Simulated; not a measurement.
**Quasi-harmonic thermodynamics of Yb (Fm-3m)**

Wanted: α(T), C_P(T) and B(T) of Yb in the quasi-harmonic approximation.

Main program and level: unnamed code; DFT PBEsol, scalar-relativistic, plane waves, PAW, in the first sound run; inputs show where later runs differ.

Report form: the programs' logs are mostly left out.

## (1) Set-up

Symmetry: Fm-3m, No. 225, cubic system. Conventional cell: a = 5.486 Å, b = 5.486 Å, c = 5.486 Å, α = 90.00°, β = 90.00°, γ = 90.00°. Nearest to Yb lie 12 Yb at 3.88 Å.

As a file:

```cif
data_structure
_symmetry_space_group_name_H-M 'P 1'
_symmetry_Int_Tables_number 1
_cell_length_a 3.8793
_cell_length_b 3.8793
_cell_length_c 3.8793
_cell_angle_alpha 60.000
_cell_angle_beta 60.000
_cell_angle_gamma 60.000
_cell_volume 41.28
loop_
_atom_site_label
_atom_site_type_symbol
_atom_site_fract_x
_atom_site_fract_y
_atom_site_fract_z
_atom_site_occupancy
Yb1 Yb 0.00000 0.00000 0.00000 1
```

## (2) Probe on a coarse mesh

Before spending time, one coarse run tells the gap and the pressure of the starting cell.

input.yaml

```yaml
crystal:
  lattice:
    - [0.0, 2.7431, 2.7431]
    - [2.7431, 0.0, 2.7431]
    - [2.7431, 2.7431, 0.0]
  atoms:
    - { symbol: Yb, position: [0.0, 0.0, 0.0] }
kpoints:
  mp_grid: { grid: [6, 6, 6] }
hamiltonian:
  xc: pbesol
scf:
  occupations: { method: gaussian, width: 0.1 }
  lower_state_search: "off"
output:
  forces: true
  stress: true
  eigenvalues: true
```

Run with:

```bash
$ dft run input.yaml --threads 8 --pin off --max-ram 16384MiB --backend cpu --events-out ev --progress --plain --runs-dir out
```

The job ended after 0.98 s (8 threads of Arm Neoverse V1, shared host; peak memory 0.31 GiB).

This step gave:

```
pressure          : -3.294 GPa
volume per atom   : 41.28 Å³/atom
gap on the k-mesh : 0.1122 eV
```

The start is under -3.3 GPa at this level and looks like an insulator or semiconductor on this mesh.

## (3) Finding the static equilibrium

Phonons are second derivatives about a minimum, so cell and atoms are relaxed first, inside the symmetry of the start.

input.yaml, the sections that differ from step 2:

```yaml
kpoints:
  mp_grid: { grid: [12, 12, 12] }
scf:
  occupations: { method: gaussian, width: 0.01 }
  lower_state_search: "off"
relax:
  adjacent_minimum: "off"
  f_tol: 0.005
  max_steps: 80
  cell: { stress_tol: 0.05 }
# crystal, hamiltonian, output: as in step 2
```

The job ended after 3.6 s (8 threads; peak memory 0.39 GiB).

The steps of the relaxation:

| step | energy less that of the first step (eV) | largest force component (eV/Å) | pressure (GPa) | volume (Å³) |
| --- | --- | --- | --- | --- |
| 1 | 0.0000 | 0.0000 | -3.39 | 41.28 |
| 2 | -0.0645 | 0.0000 | -2.46 | 37.85 |
| 3 | -0.1093 | 0.0000 | 0.25 | 32.43 |
| 4 | -0.1094 | 0.0000 | -0.03 | 32.87 |
| 5* | -0.1081 | 0.0000 | -0.09 | 32.87 |
| 6 | -0.1081 | 0.0000 | 0.01 | 32.72 |
| 7* | -0.1081 | 0.0000 | 0.01 | 32.72 |

Relaxation steps marked * repeat the geometry before them on a plane-wave basis chosen anew for their cell, so energy and pressure can jump there.

```csv
"conventional cell, symmetrised",before,after,change
a (Å),5.486,5.077,-7.5 %
b (Å),5.486,5.077,-7.5 %
c (Å),5.486,5.077,-7.5 %
volume (Å³/atom),41.28,32.72,-20.7 %
```

The relaxed structure:

```cif
data_structure
_symmetry_space_group_name_H-M 'P 1'
_symmetry_Int_Tables_number 1
_cell_length_a 3.5901
_cell_length_b 3.5901
_cell_length_c 3.5901
_cell_angle_alpha 60.000
_cell_angle_beta 60.000
_cell_angle_gamma 60.000
_cell_volume 32.72
loop_
_atom_site_label
_atom_site_type_symbol
_atom_site_fract_x
_atom_site_fract_y
_atom_site_fract_z
_atom_site_occupancy
Yb1 Yb 0.00000 0.00000 0.00000 1
```

This step gave:

```yaml
pressure: 0.007699 GPa
volume_per_atom: 32.72 Å³/atom
gap_on_the_k_mesh: 0 eV
```

The relaxation ends with a pressure of 0.01 GPa.

## (4) A second relaxation

The relaxation is run once more from where the first one ended, as the script does after a large change of volume or of the gap, with mesh and occupations reviewed.

input.yaml, the sections that differ from step 3:

```yaml
crystal:
  lattice:
    - [0.0, 2.5386055163, 2.5386055163]
    - [2.5386055163, 0.0, 2.5386055163]
    - [2.5386055163, 2.5386055163, 0.0]
  atoms:
    - { symbol: Yb, position: [0.0, 0.0, 0.0] }
kpoints:
  mp_grid: { grid: [14, 14, 14] }
scf:
  occupations: { method: gaussian, width: 0.1 }
  lower_state_search: "off"
output:
  forces: true
  stress: true
  eigenvalues: true
  write_density: true
  write_potential: true
  elf: true
  volumetric_format: npy
# hamiltonian, relax: as in step 3
```

It took 2.4 s on 8 threads; peak memory 0.39 GiB; 14 s of CPU time.

Step by step:

```csv
step,energy less that of the first step (eV),largest force component (eV/Å),pressure (GPa),volume (Å³)
1,0.0000,0.0000,-0.10,32.72
2,-0.0001,0.0000,-0.05,32.64
3,-0.0001,0.0000,0.00,32.56
4*,-0.0001,0.0000,0.00,32.56
```

Relaxation steps marked * repeat the geometry before them on a plane-wave basis chosen anew for their cell, so energy and pressure can jump there.

```csv
"conventional cell, symmetrised",before,after,change
a (Å),5.077,5.069,-0.2 %
b (Å),5.077,5.069,-0.2 %
c (Å),5.077,5.069,-0.2 %
volume (Å³/atom),32.72,32.56,-0.5 %
```

Final coordinates:

```xyz
1
Lattice="0.0000 2.5344 2.5344 2.5344 0.0000 2.5344 2.5344 2.5344 0.0000" Properties=species:S:1:pos:R:3 pbc="T T T"
Yb    0.0000    0.0000    0.0000
```

Numbers from this step:

```yaml
pressure: -0.001194 GPa
volume_per_atom: 32.56 Å³/atom
```

ELF in the ac plane of the conventional cell at fractional y = 0.000, with atoms of Yb within 0.2 Å of it. It is the smooth field of the valence electrons, not physical close to the nuclei.

Values, 14 rows by 14 columns, each cell a mean:
```
0.76 0.77 0.52 0.17 0.20 0.45 0.57 0.58 0.52 0.31 0.14 0.33 0.69 0.77
0.73 0.61 0.31 0.12 0.23 0.40 0.45 0.44 0.43 0.31 0.14 0.19 0.48 0.69
0.37 0.25 0.12 0.13 0.22 0.23 0.20 0.19 0.21 0.23 0.17 0.12 0.19 0.33
0.14 0.13 0.16 0.17 0.13 0.12 0.17 0.19 0.15 0.12 0.15 0.17 0.14 0.14
0.30 0.32 0.29 0.16 0.12 0.31 0.52 0.56 0.42 0.20 0.12 0.23 0.31 0.31
0.53 0.50 0.32 0.13 0.25 0.61 0.77 0.78 0.71 0.42 0.15 0.21 0.43 0.52
0.60 0.53 0.30 0.14 0.37 0.73 0.76 0.71 0.78 0.56 0.19 0.19 0.44 0.58
0.58 0.52 0.31 0.14 0.33 0.69 0.77 0.76 0.77 0.52 0.17 0.20 0.45 0.57
0.44 0.43 0.31 0.14 0.19 0.48 0.69 0.73 0.61 0.31 0.12 0.23 0.40 0.45
0.19 0.21 0.23 0.17 0.12 0.19 0.33 0.37 0.25 0.12 0.13 0.22 0.23 0.20
0.19 0.15 0.12 0.15 0.17 0.14 0.14 0.14 0.13 0.16 0.17 0.13 0.12 0.17
0.56 0.42 0.20 0.12 0.23 0.31 0.31 0.30 0.32 0.29 0.16 0.12 0.31 0.52
0.78 0.71 0.42 0.15 0.21 0.43 0.52 0.53 0.50 0.32 0.13 0.25 0.61 0.77
0.71 0.78 0.56 0.19 0.19 0.44 0.58 0.60 0.53 0.30 0.14 0.37 0.73 0.76
```
Columns run along a (5.1 Å), rows up along c (5.1 Å), edges of the conventional cell, whose origin can differ from the input's. Atoms in or near the plane, at fractional coordinates: Yb at (0.00, 0.00), Yb at (0.50, 0.50).

Electrostatic potential energy in the ac plane of the conventional cell at fractional y = 0.000, with atoms of Yb within 0.2 Å of it. With pseudopotentials it is smooth inside the atoms' cores, unlike the true potential.

Values in eV, 14 rows by 14 columns, each cell a mean:
```
-50 -38 -14   5  12  14  15  15  15  13   9  -4 -27 -47
-31 -20  -3   8  12  14  14  14  14  13  11   4 -13 -27
 -6   0   7  11  12  12  12  12  12  12  12   9   4  -4
  9  10  11  12  11   8   5   4   7  10  11  12  11   9
 13  13  13  11   7  -3 -14 -17  -9   3  10  12  13  13
 15  14  13  10   0 -20 -38 -42 -29  -9   7  12  14  15
 15  15  13   9  -6 -31 -50 -51 -42 -17   4  12  14  15
 15  15  13   9  -4 -27 -47 -50 -38 -14   5  12  14  15
 14  14  13  11   4 -13 -27 -31 -20  -3   8  12  14  14
 12  12  12  12   9   4  -4  -6   0   7  11  12  12  12
  4   7  10  11  12  11   9   9  10  11  12  11   8   5
-17  -9   3  10  12  13  13  13  13  13  11   7  -3 -14
-42 -29  -9   7  12  14  15  15  14  13  10   0 -20 -38
-51 -42 -17   4  12  14  15  15  15  13   9  -6 -31 -50
```
Columns run along a (5.1 Å; values clipped at the 3rd and 97th percentile), rows up along c (5.1 Å), edges of the conventional cell, whose origin can differ from the input's. Atoms in or near the plane, at fractional coordinates: Yb at (0.00, 0.00), Yb at (0.50, 0.50).

Valence density in the ac plane of the conventional cell at fractional y = 0.000, with atoms of Yb within 0.2 Å of it. It is the smooth field of the valence electrons, not physical close to the nuclei.

Ten steps, logarithmic in the rise over the least value, from '_' (0 e/Å³) to '@' (34 e/Å³), each cell a mean:
```
@@##--________________::++%%
**==::________________..--++
::..____________________..::
______________..____________
__________::--==::..________
________..==##%%**::________
________::**@@@@%%==..______
________::++%%@@##--________
________..--++**==::________
__________..::::..__________
..__________________________
==::..__________________::--
%%**::________________..==##
@@%%==..______________::**@@
```
Columns run along a (5.1 Å), rows up along c (5.1 Å), edges of the conventional cell, whose origin can differ from the input's. Atoms in or near the plane, at fractional coordinates: Yb at (0.00, 0.00), Yb at (0.50, 0.50).

## (5) Tight relaxation

The relaxation is repeated with tighter thresholds on force and stress, since phonons are sensitive to what is left; a change of mesh or smearing in the input moves the cell too.

input.yaml, the sections that differ from step 4:

```yaml
crystal:
  lattice:
    - [0.0, 2.5344166965, 2.5344166965]
    - [2.5344166965, 0.0, 2.5344166965]
    - [2.5344166965, 2.5344166965, 0.0]
  atoms:
    - { symbol: Yb, position: [0.0, 0.0, 0.0] }
kpoints:
  mp_grid: { grid: [16, 16, 16] }
scf:
  occupations: { method: methfessel_paxton, width: 0.2 }
  lower_state_search: "off"
relax:
  adjacent_minimum: "off"
  f_tol: 0.001
  max_steps: 60
  cell: { stress_tol: 0.01 }
# hamiltonian, output: as in step 4
```

Run time: 3.4 s. Hardware: 8 threads; peak memory 0.41 GiB; 21 s of CPU time.

The steps of the relaxation:

| step | energy less that of the first step (eV) | largest force component (eV/Å) | pressure (GPa) | volume (Å³) |
| --- | --- | --- | --- | --- |
| 1 | 0.0000 | 0.0000 | -0.37 | 32.56 |
| 2 | -0.0006 | 0.0000 | -0.19 | 32.28 |
| 3 | -0.0009 | 0.0000 | 0.00 | 31.98 |
| 4* | -0.0007 | 0.0000 | 0.00 | 31.98 |

Relaxation steps marked * repeat the geometry before them on a plane-wave basis chosen anew for their cell, so energy and pressure can jump there.

| conventional cell, symmetrised | before | after | change |
| --- | --- | --- | --- |
| a (Å) | 5.069 | 5.039 | -0.6 % |
| b (Å) | 5.069 | 5.039 | -0.6 % |
| c (Å) | 5.069 | 5.039 | -0.6 % |
| volume (Å³/atom) | 32.56 | 31.98 | -1.8 % |

The relaxed structure:

```
Yb
1.0
     0.00000    2.51931    2.51931
     2.51931    0.00000    2.51931
     2.51931    2.51931    0.00000
Yb
1
Direct
  0.00000 0.00000 0.00000
```

Numbers from this step:

| Property | Result |
| --- | --- |
| pressure | -6.81e-4 GPa |
| volume per atom | 31.98 Å³/atom |

Electrostatic potential energy in the ac plane of the conventional cell at fractional y = 0.000, with atoms of Yb within 0.2 Å of it. With pseudopotentials it is smooth inside the atoms' cores, unlike the true potential.

Values in eV, 13 rows by 14 columns, each cell a mean:
```
-49 -37 -14   5  12  14  15  15  15  13  10  -3 -27 -46
-28 -18  -2   9  12  14  14  14  14  13  11   5 -11 -25
 -2   3   8  11  12  12  11  11  12  12  12  10   6   0
 11  11  12  12  10   6   1   0   4   9  11  12  12  11
 14  14  13  11   5  -9 -23 -26 -17  -1   9  12  14  14
 15  15  13  10  -3 -26 -45 -48 -36 -13   6  12  14  15
 15  15  13   9  -6 -30 -50 -51 -42 -17   4  12  14  15
 15  15  13  10   0 -20 -37 -41 -29  -8   7  12  14  15
 13  13  13  12   8  -1 -12 -14  -7   4  10  12  13  13
  8   9  11  12  11  10   7   7   8  11  12  11  10   8
-13  -5   5  10  12  13  13  13  13  13  12   8   0 -10
-39 -27  -8   7  12  14  15  15  15  13  10   1 -19 -35
-50 -42 -17   4  12  14  15  15  15  13   9  -5 -30 -49
```
Columns run along a (5.0 Å; values clipped at the 3rd and 97th percentile), rows up along c (5.0 Å), edges of the conventional cell, whose origin can differ from the input's. Atoms in or near the plane, at fractional coordinates: Yb at (0.00, 0.00), Yb at (0.50, 0.50).

Valence density in the ac plane of the conventional cell at fractional y = 0.000, with atoms of Yb within 0.2 Å of it. It is the smooth field of the valence electrons, not physical close to the nuclei.

Ten steps, logarithmic in the rise over the least value, from '0' (0 e/Å³) to '9' (34 e/Å³), each cell a mean:
```
97300000000258
54100000000135
11000000000001
00000011100000
00000355410000
00002589730000
00002699841000
00001477620000
00000133210000
00000000000000
32000000000013
75200000000147
97410000000269
```
Columns run along a (5.0 Å), rows up along c (5.0 Å), edges of the conventional cell, whose origin can differ from the input's. Atoms in or near the plane, at fractional coordinates: Yb at (0.00, 0.00), Yb at (0.50, 0.50).

ELF in the ac plane of the conventional cell at fractional y = 0.000, with atoms of Yb within 0.2 Å of it. It is the smooth field of the valence electrons, not physical close to the nuclei.

Values, 13 rows by 14 columns, each cell a mean:
```
0.76 0.77 0.51 0.17 0.19 0.43 0.55 0.56 0.51 0.30 0.13 0.33 0.69 0.77
0.70 0.57 0.29 0.12 0.22 0.38 0.41 0.40 0.40 0.30 0.14 0.18 0.46 0.66
0.30 0.21 0.12 0.14 0.20 0.19 0.16 0.16 0.17 0.20 0.17 0.12 0.16 0.27
0.15 0.16 0.19 0.17 0.11 0.14 0.24 0.28 0.20 0.12 0.14 0.19 0.17 0.15
0.39 0.39 0.30 0.14 0.16 0.43 0.65 0.68 0.55 0.28 0.12 0.22 0.36 0.39
0.56 0.51 0.30 0.13 0.32 0.68 0.78 0.76 0.76 0.50 0.17 0.19 0.43 0.55
0.59 0.52 0.29 0.14 0.38 0.73 0.76 0.71 0.78 0.57 0.19 0.18 0.43 0.57
0.51 0.47 0.31 0.13 0.26 0.60 0.76 0.78 0.71 0.42 0.14 0.21 0.42 0.50
0.26 0.28 0.26 0.16 0.13 0.29 0.48 0.52 0.38 0.17 0.12 0.22 0.29 0.27
0.15 0.13 0.14 0.16 0.14 0.12 0.15 0.16 0.13 0.13 0.16 0.15 0.12 0.14
0.50 0.37 0.17 0.12 0.22 0.27 0.25 0.25 0.27 0.26 0.16 0.12 0.26 0.45
0.77 0.69 0.41 0.14 0.21 0.41 0.49 0.50 0.47 0.31 0.13 0.24 0.58 0.76
0.71 0.78 0.56 0.19 0.18 0.43 0.57 0.58 0.52 0.29 0.14 0.37 0.73 0.77
```
Columns run along a (5.0 Å), rows up along c (5.0 Å), edges of the conventional cell, whose origin can differ from the input's. Atoms in or near the plane, at fractional coordinates: Yb at (0.00, 0.00), Yb at (0.50, 0.50).

The residual pressure is -6.8e-4 GPa, small enough for phonons.

## (6) An input with a fault

This input was changed on purpose, to see how the program answers.

input.yaml

```yaml
crystal:
  lattice:
    - [0.0, 2.5193053268, 2.5193053268]
    - [2.5193053268, 0.0, 2.5193053268]
    - [2.5193053268, 2.5193053268, 0.0]
  atoms:
    - { symbol: Yb, position: [0.0, 0.0, 0.0] }
kpoints:
  mp_grid: { grid: [16, 16, 16] }
hamiltonian:
  xc: pbesol
scf:
  occupations: { method: methfessel_paxton, width: 0.2 }
  lower_state_search: "off"
  max_iter: 60
output:
  eigenvalues: true
phonons:
  method: dfpt
  qmesh: [4, 4, 4]
  thermal_expansion: "~"
```

Run time: 0.02 s. Hardware: 8 threads; peak memory 0.022 GiB.

The program refused the input before any cycle.

The program's message: “Error: YAML parse error: error: line 21 column 22: expected mapping start
  --> <input>:21:22
   |
19 |   method: dfpt
20 |   qmesh: [4, 4, 4]
21 |   thermal_expansion: "~"
   |                      ^ …”

The fault put into the input: a string where a block is expected.

(Continued in part 2 of 3.)

[Logs are printed without paths, hosts, clocks, repeated set-up lines and the standing remarks that a program may print on its own settings, such as how far it seeks lower states.]

[Hosts, paths, dates, database ids (printed as entryN), source tags and the programs' standing remarks are cut or masked in the printed files.]

[A step with changed settings may run another functional than the one named; its input shows which.]

[Pressures of single members of a volume series are the stress at the run's cutoff; with an incomplete basis they can lie off −dE/dV of the same runs, and they are not shown converged.]
